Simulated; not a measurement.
## Ti (P6_3/mmc, 2 atoms in the cell): energy less the reference against strain, fitted and tested on a withheld row

System: Ti (P6_3/mmc, 2 atoms in the cell), 2 Ti in the cell. From the study “Ti (P6_3/mmc, 2 atoms in the cell) under uniaxial strain along c”.

Method: DFT LDA, scalar-relativistic, plane waves, PAW; PAW set soft_1. Settings shared by all rows: cutoff 420 eV. The PAW files were made for PBE; the program adapts parts of them to the functional of the run, but their partial waves stay those of PBE, an approximation that was not tested in this session. Only the zone centre was solved, so an instability at another wavevector cannot show here.

Stress is positive in compression; energies are extrapolated to zero smearing, and E0 is that at rest; the edges not held and the atoms are relaxed in each cell; all runs use 18×18×12 k points and Methfessel-Paxton smearing of 0.2 eV.

Results; the value marked ? is withheld:

```
strain (%)  energy less the reference (meV/atom)
        -4                                 12.51
        -3                                  6.90
        -2                                     ?
        -1                                  0.73
         0                                  0.00
         1                                  0.73
         2                                  2.87
         3                                  6.37
         4                                 11.10
```

**Question.** Choose a law, fit it, and give the withheld energy less the reference (strain = -2 %).

**Law.** Counted from rest, the energy starts with the square of the strain, and a cubic term holds the first anharmonic part. In symbols, E = c2 x² + c3 x³, x in %, with energy less the reference in meV/atom.

**Fit.** Least squares on 7 rows gives c2 = 0.73768 and c3 = -0.010827.

```
strain (%)  computed     fit  computed − fit
        -4     12.51  12.496           0.014
        -3      6.90   6.931          -0.031
        -1      0.73   0.749          -0.019
         1      0.73   0.727           0.003
         2      2.87   2.864           0.006
         3      6.37   6.347           0.023
         4     11.10  11.110          -0.010
```

The cubic term is negative, so stretching costs less than compression of the same size.

**Prediction.** At strain = -2 % the law predicts 3.037 meV/atom. The computed value is 3.00 meV/atom, 0.037 below the prediction. The row lies between fitted rows, so this is an interpolation. The miss is 2.1 times the rms residual of the fit, 0.018.

Measured cost of this study's runs, whether or not they are used above (LDA, Ti, 2 atoms, cutoff 420 eV), all on 4 threads of Intel Xeon at 2.50GHz (Skylake/Cascade Lake), shared host:

| run | k-mesh | runs | wall time |
| --- | --- | --- | --- |
| cell relaxation | 9×9×4 | 1 | 6.7 s |
| cell relaxation | 18×18×10 | 1 | 19 s |
| cell relaxation | 18×18×12 | 9 | 18 to 50 s each |
| DFPT phonons | 18×18×12 | 9 | 52 to 79 s each |

[Logs are printed without paths, hosts, clocks, repeated set-up lines and the standing remarks that a program may print on its own settings, such as how far it seeks lower states.]

[Hosts, paths, dates, database ids (printed as entryN), source tags and the programs' standing remarks are cut or masked in the printed files.]
